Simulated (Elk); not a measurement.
**Magnetic state of MnSb from several starts**

A self-consistent run ends on one state, which hangs on the start. Several orders of MnSb are started in Elk and their energies compared.

Method: PBE; all-electron APW+lo, Dirac cores, scalar-relativistic bands, in Elk 11.2.3 (patched build).

The database entry behind the starting cell differs from later determinations by our own check (a about 0.5 % long), so it need not match the best structure at ambient conditions.

### 1. The starting structure

The structure is hexagonal, space group P6_3/mmc (No. 194). Conventional cell: a = 4.150 Å, b = 4.150 Å, c = 5.780 Å, α = 90.00°, β = 90.00°, γ = 120.00°. Mn has 6 Sb at 2.80 Å and 2 Mn at 2.89 Å nearest. Sb has 6 Mn at 2.80 Å nearest. Farther neighbours are not listed.

### 2. Start 1: ferro ++

Parallel moments need no larger cell; this start tests for a ferromagnetic state only.

The last three numbers of an atom's line are a seed field in its sphere. It points against the wanted moment and shrinks by the factor reducebf each loop.

Input file elk.in:

```
tasks
  0
  33
  73

xctype
  20

reducebf
  0.5

epsengy
  1e-05

maxscl
  100

rgkmax
  7.0

nempty
  12

swidth
  0.003

lmaxi
  3

spinpol
  .true.

sppath
  './'

avec
  7.84236341720 0.00000000000 0.00000000000
  -3.92118170860 6.79168594499 0.00000000000
  0.00000000000 0.00000000000 10.92261700034

atoms
  2
  'Mn.in'
  2
  0.0000000000 0.0000000000 0.0000000000   0.000000 0.000000 -0.262500
  0.0000000000 0.0000000000 0.5000000000   0.000000 0.000000 -0.262500
  'Sb.in'
  2
  0.3333333333 0.6666666667 0.2500000000   0.000000 0.000000 0.000000
  0.6666666667 0.3333333333 0.7500000000   0.000000 0.000000 0.000000

ngridk
  8 8 4

plot3d
  0 0 0
  1 0 0
  0 1 0
  0 0 1
  21 21 29
```

Run with:

```console
OMP_NUM_THREADS=2 elk
```

Numbers of over 12 decimals in the logs are rounded to 6 here.

Log:

```text
Warning(gndstate): core states of species 2 leak from the muffin-tin :   0.7878469034E-03

--- INFO.OUT ---
┌─────────────────────────┐
│ Elk code version 11.2.3 │
└─────────────────────────┘

All units are atomic (Hartree, Bohr, etc.)

┌─────────────────────────────────────────────────┐
│ Ground-state run starting from atomic densities │
└─────────────────────────────────────────────────┘

Lattice vectors :
   7.842363417       0.000000000       0.000000000
  -3.921181709       6.791685945       0.000000000
   0.000000000       0.000000000       10.92261700

Reciprocal lattice vectors :
  0.8011851750      0.4625644765      -0.000000000
   0.000000000      0.9251289530       0.000000000
   0.000000000      -0.000000000      0.5752454111

Unit cell volume      :    581.7699228
Brillouin zone volume :   0.4263716699

Muffin-tin inner radius fraction :   0.1000000000E-01

Nuclei treated as point charges

Species : 1 (Mn)
 parameters loaded from : Mn.in
 name : manganese
 nuclear charge    :   -25.00000000
 electronic charge :    25.00000000
 atomic mass :    100145.9370
 muffin-tin radius :    2.400000000
 number of radial points in muffin-tin :    993
 inner part over the whole radius :   0.9953723401E-02
 number on inner part of muffin-tin    :    700
 approximate nuclear radius :   0.7074591925E-04
 number of mesh points to nuclear radius :    330
 atomic positions (lattice), magnetic fields (Cartesian) :
  1 :   0.00000000  0.00000000  0.00000000    0.00000000  0.00000000 -0.26250000
  2 :   0.00000000  0.00000000  0.50000000    0.00000000  0.00000000 -0.26250000

Species : 2 (Sb)
 parameters loaded from : Sb.in
 name : antimony
 nuclear charge    :   -51.00000000
 electronic charge :    51.00000000
 atomic mass :    221954.9021
 muffin-tin radius :    2.600000000
 number of radial points in muffin-tin :   1193
 inner part over the whole radius :   0.9886087340E-02
 number on inner part of muffin-tin    :    850
 approximate nuclear radius :   0.8886795689E-04
 number of mesh points to nuclear radius :    429
 atomic positions (lattice), magnetic fields (Cartesian) :
  1 :   0.33333333 -0.33333333  0.25000000    0.00000000  0.00000000  0.00000000
  2 :  -0.33333333  0.33333333 -0.25000000    0.00000000  0.00000000  0.00000000

Total number of atoms per unit cell :    4
Total muffin-tin volume :    263.0560249
 ratio of muffin-tin to unit cell volume :   0.4521650477

Spin treatment :
 spin-polarised
 global magnetic field (Cartesian) :    0.000000000       0.000000000       0.000000000
 collinear magnetisation in z-direction

Number of Bravais lattice symmetries :   24
Number of crystal symmetries         :   24
Crystal has inversion symmetry
Real symmetric eigensolver will be used

k-point grid :      8     8     4
k-point offset :    0.000000000       0.000000000       0.000000000
k-point set is reduced with full crystal symmetry group
Total number of k-points :       30

Muffin-tin radius times maximum |G+k| :    7.000000000
 using average radius
Maximum |G+k| for APW functions       :    2.800000000
Maximum (1/2)|G+k|²                   :    3.920000000
Maximum |G| for potential and density :    12.00000000
Constant for pseudocharge density :    8
 order of it for each species :   15  15
 order of it for pair densities of each species (exact exchange by exxq0 0: 15) :    9  11
Radial integration step length :    1

G-vector grid sizes :     30    30    42
Number of G-vectors :    16943

Maximum angular momentum used for
 APW functions            :    8
 outer part of muffin-tin :    6
 inner part of muffin-tin :    3

Total nuclear charge    :   -152.0000000
Total core charge       :    92.00000000
Total valence charge    :    60.00000000
Total excess charge     :    0.000000000
Total electronic charge :    152.0000000

Effective Wigner radius, rₛ :   0.9703752010

Number of empty states         :     48
Total number of valence states :    158
Total number of core states    :     92

Third-order local-orbitals added for an l without core states : T
Total number of local-orbitals :     76

Exchange-correlation functional :     20     0     0
 Perdew-Burke-Ernzerhof, Phys. Rev. Lett. 77, 3865 (1996)
 gradient requirement :    1
 generalised gradient approximation (GGA)

Smearing type :    3
 Fermi-Dirac
Smearing width :   0.3000000000E-02
Effective electronic temperature (K) :    947.3250744

Mixing type :    3
 Broyden mixing, J. Phys. A: Math. Gen. 17, L317 (1984)

Kohn-Sham potential initialised from atomic data

┌──────────────────────────────┐
│ Self-consistent loop started │
└──────────────────────────────┘

┌─────────────────┐
│ Loop number : 1 │
└─────────────────┘

Energies :
 Fermi                       :     0.111503
 sum of occupied eigenvalues :     -9214.4725765079
 electron kinetic            :      16032.110627058
 core electron kinetic       :      15497.264490274
 Coulomb                     :     -30870.589981773
 Coulomb potential           :     -24645.254636771
 nuclear-nuclear             :     -1665.7412944903
 electron-nuclear            :     -33804.041950885
 Hartree                     :      4599.1932636020
 Madelung                    :     -18547.962663388
 xc potential                :     -601.06759027112
 xc effective B-field        :    -0.287154
 external B-field            :      0.000000
 exchange                    :     -438.92889759044
 correlation                 :     -7.796144
 electron entropic           :    -0.35595608702013E-02
 total energy                :     -15285.207955487
 (external B-field energy excluded from total)

Density of states at Fermi energy :    119.1225205
 (states/Hartree/unit cell)

Estimated indirect band gap :   0.3790903942E-03
 from k-point 4 to k-point 21
Estimated direct band gap   :   0.2771569682E-02
 at k-point 22

Charges :
 core                        :    92.00000000
 valence                     :    60.00000000
 interstitial                :    6.132541360
 muffin-tins (core leakage)
  species : 1 (Mn)
   atom 1                    :    24.27683436     ( -0.2246776258E-06)
   atom 2                    :    24.27683436     ( -0.2246776258E-06)
  species : 2 (Sb)
   atom 1                    :    48.65689496     (  0.8170622661E-03)
   atom 2                    :    48.65689496     (  0.8170622661E-03)
 total in muffin-tins        :    145.8674586
 total calculated charge     :    151.9972765
 total charge                :    152.0000000
 error                       :   0.2723494591E-02

Moments :
 interstitial                :   0.2829504381E-01
 muffin-tins
  species : 1 (Mn)
   atom 1                    :    2.768033242
   atom 2                    :    2.768033242
  species : 2 (Sb)
   atom 1                    :  -0.1009264498
   atom 2                    :  -0.1009264498
 total in muffin-tins        :    5.334213585
 total moment                :    5.362508629

┌─────────────────┐
│ Loop number : 2 │
└─────────────────┘

Energies :
 Fermi                       :     0.114456
 sum of occupied eigenvalues :     -9214.2972627709
 electron kinetic            :      16033.196566697
 core electron kinetic       :      15497.203343112
 Coulomb                     :     -30870.244710197
 Coulomb potential           :     -24645.539115211
 nuclear-nuclear             :     -1665.7412944903
 electron-nuclear            :     -33803.038261762
 Hartree                     :      4598.5348460558
 Madelung                    :     -18547.475152592
 xc potential                :     -601.68897935528
 xc effective B-field        :    -0.291520
 external B-field            :      0.000000
 exchange                    :     -438.87338827815
 correlation                 :     -7.795555
 electron entropic           :    -0.34987867209970E-02
 total energy                :     -15283.720585795
 (external B-field energy excluded from total)

Density of states at Fermi energy :    117.2491866
 (states/Hartree/unit cell)

Estimated indirect band gap :   0.2425887769E-03
 from k-point 25 to k-point 19
Estimated direct band gap   :   0.2828965139E-02
 at k-point 22

Charges :
 core                        :    92.00000000
 valence                     :    60.00000000
 interstitial                :    6.165947624
 muffin-tins (core leakage)
  species : 1 (Mn)
   atom 1                    :    24.23799312     ( -0.2246774127E-06)
   atom 2                    :    24.23799312     ( -0.2246774127E-06)
  species : 2 (Sb)
   atom 1                    :    48.67903307     (  0.8160885340E-03)
   atom 2                    :    48.67903307     (  0.8160885340E-03)
 total in muffin-tins        :    145.8340524
 total calculated charge     :    151.9972818
 total charge                :    152.0000000
 error                       :   0.2718195711E-02

Moments :
 interstitial                :   0.3763095429E-01
 muffin-tins
  species : 1 (Mn)
   atom 1                    :    2.788857456
   atom 2                    :    2.788857456
  species : 2 (Sb)
   atom 1                    :  -0.1004999953
   atom 2                    :  -0.1004999953
 total in muffin-tins        :    5.376714922
 total moment                :    5.414345876

RMS change in Kohn-Sham potential (target) :    4.538926276     (  0.1000000000E-05)
Absolute change in total energy (target)   :    1.487369691     (  0.1000000000E-04)

[... loops 3 to 18 left out ...]

┌──────────────────┐
│ Loop number : 19 │
└──────────────────┘

Energies :
 Fermi                       :     0.257321
 sum of occupied eigenvalues :     -9198.3444319319
 electron kinetic            :      16029.231202979
 core electron kinetic       :      15496.674219545
 Coulomb                     :     -30867.594033887
 Coulomb potential           :     -24645.987820874
 nuclear-nuclear             :     -1665.7412944903
 electron-nuclear            :     -33796.761041480
 Hartree                     :      4594.9083020834
 Madelung                    :     -18544.600123450
 xc potential                :     -581.14630098136
 xc effective B-field        :    -0.441513
 external B-field            :      0.000000
 exchange                    :     -438.42731802237
 correlation                 :     -7.781721
 electron entropic           :    -0.15815324225061E-02
 total energy                :     -15284.573451379
 (external B-field energy excluded from total)

Density of states at Fermi energy :    52.16793963
 (states/Hartree/unit cell)

Estimated indirect band gap :   0.7540492827E-03
 from k-point 20 to k-point 1
Estimated direct band gap   :   0.7581974431E-02
 at k-point 17

Charges :
 core                        :    92.00000000
 valence                     :    60.00000000
 interstitial                :    6.449879489
 muffin-tins (core leakage)
  species : 1 (Mn)
   atom 1                    :    23.70222713     ( -0.2246774411E-06)
   atom 2                    :    23.70222713     ( -0.2246774411E-06)
  species : 2 (Sb)
   atom 1                    :    49.07283312     (  0.7878469352E-03)
   atom 2                    :    49.07283312     (  0.7878469352E-03)
 total in muffin-tins        :    145.5501205
 total calculated charge     :    151.9973473
 total charge                :    152.0000000
 error                       :   0.2652669213E-02

Moments :
 interstitial                :   0.1813940326
 muffin-tins
  species : 1 (Mn)
   atom 1                    :    3.419389881
   atom 2                    :    3.419389881
  species : 2 (Sb)
   atom 1                    :  -0.1554971841
   atom 2                    :  -0.1554971841
 total in muffin-tins        :    6.527785395
 total moment                :    6.709179427

RMS change in Kohn-Sham potential (target) :   0.1172865017E-06 (  0.1000000000E-05)
Absolute change in total energy (target)   :   0.2142887752E-05 (  0.1000000000E-04)

Convergence targets achieved

┌──────────────────┐
│ Loop number : 20 │
└──────────────────┘

Energies :
 Fermi                       :     0.257321
 sum of occupied eigenvalues :     -9198.3444344230
 electron kinetic            :      16029.231199093
 core electron kinetic       :      15496.674219070
 Coulomb                     :     -30867.594030896
 Coulomb potential           :     -24645.987824036
 nuclear-nuclear             :     -1665.7412944903
 electron-nuclear            :     -33796.761032291
 Hartree                     :      4594.9082958854
 Madelung                    :     -18544.600118878
 xc potential                :     -581.14629746166
 xc effective B-field        :    -0.441512
 external B-field            :      0.000000
 exchange                    :     -438.42731713984
 correlation                 :     -7.781721
 electron entropic           :    -0.15815402866227E-02
 total energy                :     -15284.573451446
 (external B-field energy excluded from total)

Density of states at Fermi energy :    52.16818934
 (states/Hartree/unit cell)

Estimated indirect band gap :   0.7538070340E-03
 from k-point 20 to k-point 1
Estimated direct band gap   :   0.7582078185E-02
 at k-point 17

Charges :
 core                        :    92.00000000
 valence                     :    60.00000000
 interstitial                :    6.449879727
 muffin-tins (core leakage)
  species : 1 (Mn)
   atom 1                    :    23.70222705     ( -0.2246773541E-06)
   atom 2                    :    23.70222705     ( -0.2246773541E-06)
  species : 2 (Sb)
   atom 1                    :    49.07283309     (  0.7878469034E-03)
   atom 2                    :    49.07283309     (  0.7878469034E-03)
 total in muffin-tins        :    145.5501203
 total calculated charge     :    151.9973473
 total charge                :    152.0000000
 error                       :   0.2652669119E-02

Moments :
 interstitial                :   0.1813944881
 muffin-tins
  species : 1 (Mn)
   atom 1                    :    3.419386990
   atom 2                    :    3.419386990
  species : 2 (Sb)
   atom 1                    :  -0.1554961382
   atom 2                    :  -0.1554961382
 total in muffin-tins        :    6.527781704
 total moment                :    6.709176192

┌──────────────────────────────┐
│ Self-consistent loop stopped │
└──────────────────────────────┘

Warning : core states of species 2 leak from the muffin-tin :   0.7878469034E-03

Wrote STATE.OUT
```

Elapsed: 4.8 min, on 2 threads of Arm Neoverse V2, shared host; peak memory 0.28 GiB.

Spin moment in the muffin-tin sphere by atom:

| atom | spin moment in the muffin-tin sphere (μB) |
| --- | --- |
| Mn1 | 3.42 |
| Mn2 | 3.42 |
| Sb3 | -0.16 |
| Sb4 | -0.16 |

Numbers from this step:

- density of states at the Fermi level: 1.917 states/eV/cell
- moment between the spheres: 0.1814 μB
- magnetization: 6.709 μB
- final state: ferromagnetic

After 20 cycles the largest moment stands at 3.42 μB.

[end of part 1 of 3]

[Logs and program files are shortened in this print: banners, set-up blocks, solver, clock and traceback lines can be left out without a mark of their own.]

[Logs are printed without paths, hosts, clocks, repeated set-up lines and the standing remarks that a program may print on its own settings, such as how far it seeks lower states.]

[Hosts, paths, dates, database ids (printed as entryN), source tags and the programs' standing remarks are cut or masked in the printed files.]

[Where a cell is said to come from a database of computed structures, the database is the Materials Project.]
